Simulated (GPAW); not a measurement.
An input for GPAW 26.7.0 (AlN (P6_3mc)):

```python
import json
import numpy as np
from gpaw.mpi import world
from gpaw.response.g0w0 import G0W0

gw = G0W0('full.gpw',
    filename='gw',
    kpts=[0],
    bands=(6, 10),
    ecut=180,
    nbands=229,
    integrate_gamma='WS',
    frequencies={'type': 'nonlinear', 'domega0': 0.1, 'omega2': 15.0},
    eta=0.1,
    nblocksmax=True)
gw.calculate()
res = {mode: {k: v for k, v in r.items() if k != 'sigma_eskwn'}
       for mode, r in gw.all_results.items()}

if world.rank == 0:
    with open('result.json', 'w') as f:
        json.dump(res, f, default=lambda x: x.tolist())
```

The database entry behind the starting cell differs from later determinations by our own check (inner coordinate u about 0.002 short), so it need not match the best structure at ambient conditions.

```sh
mpirun -n 4 gpaw python run.py
```

The stored states that it reads are on a 6×6×4 mesh. Symmetry: P6_3mc, No. 186, hexagonal system. The conventional cell has a = 3.113 Å, b = 3.113 Å, c = 4.981 Å, α = 90.00°, β = 90.00°, γ = 120.00°. Nearest to Al lie 4 N at 1.89 Å. Nearest to N lie 4 Al at 1.89 Å. Farther neighbours and most contacts between anions are not listed.

How long will it take on 4 MPI ranks of Intel Xeon Platinum 8488C (Sapphire Rapids), shared host, and how much memory?

It took 6.7 min; on shared hardware allow 3.4 min to 13 min. Peak host memory was 2.5 GiB.

The screening grows as filled bands × empty bands × pairs of k points, times the square of the screening basis for the matrix.

[Paths, hosts, dates, memory and timing lines, banners, echoed tables and standing remarks are left out of the program output.]

[Logs are printed without paths, hosts, clocks, repeated set-up lines and the standing remarks that a program may print on its own settings, such as how far it seeks lower states.]

[Runs of the session that timed out or met a known fault of the program may be left out.]

[Hosts, paths, dates, database ids (printed as entryN), source tags and the programs' standing remarks are cut or masked in the printed files.]
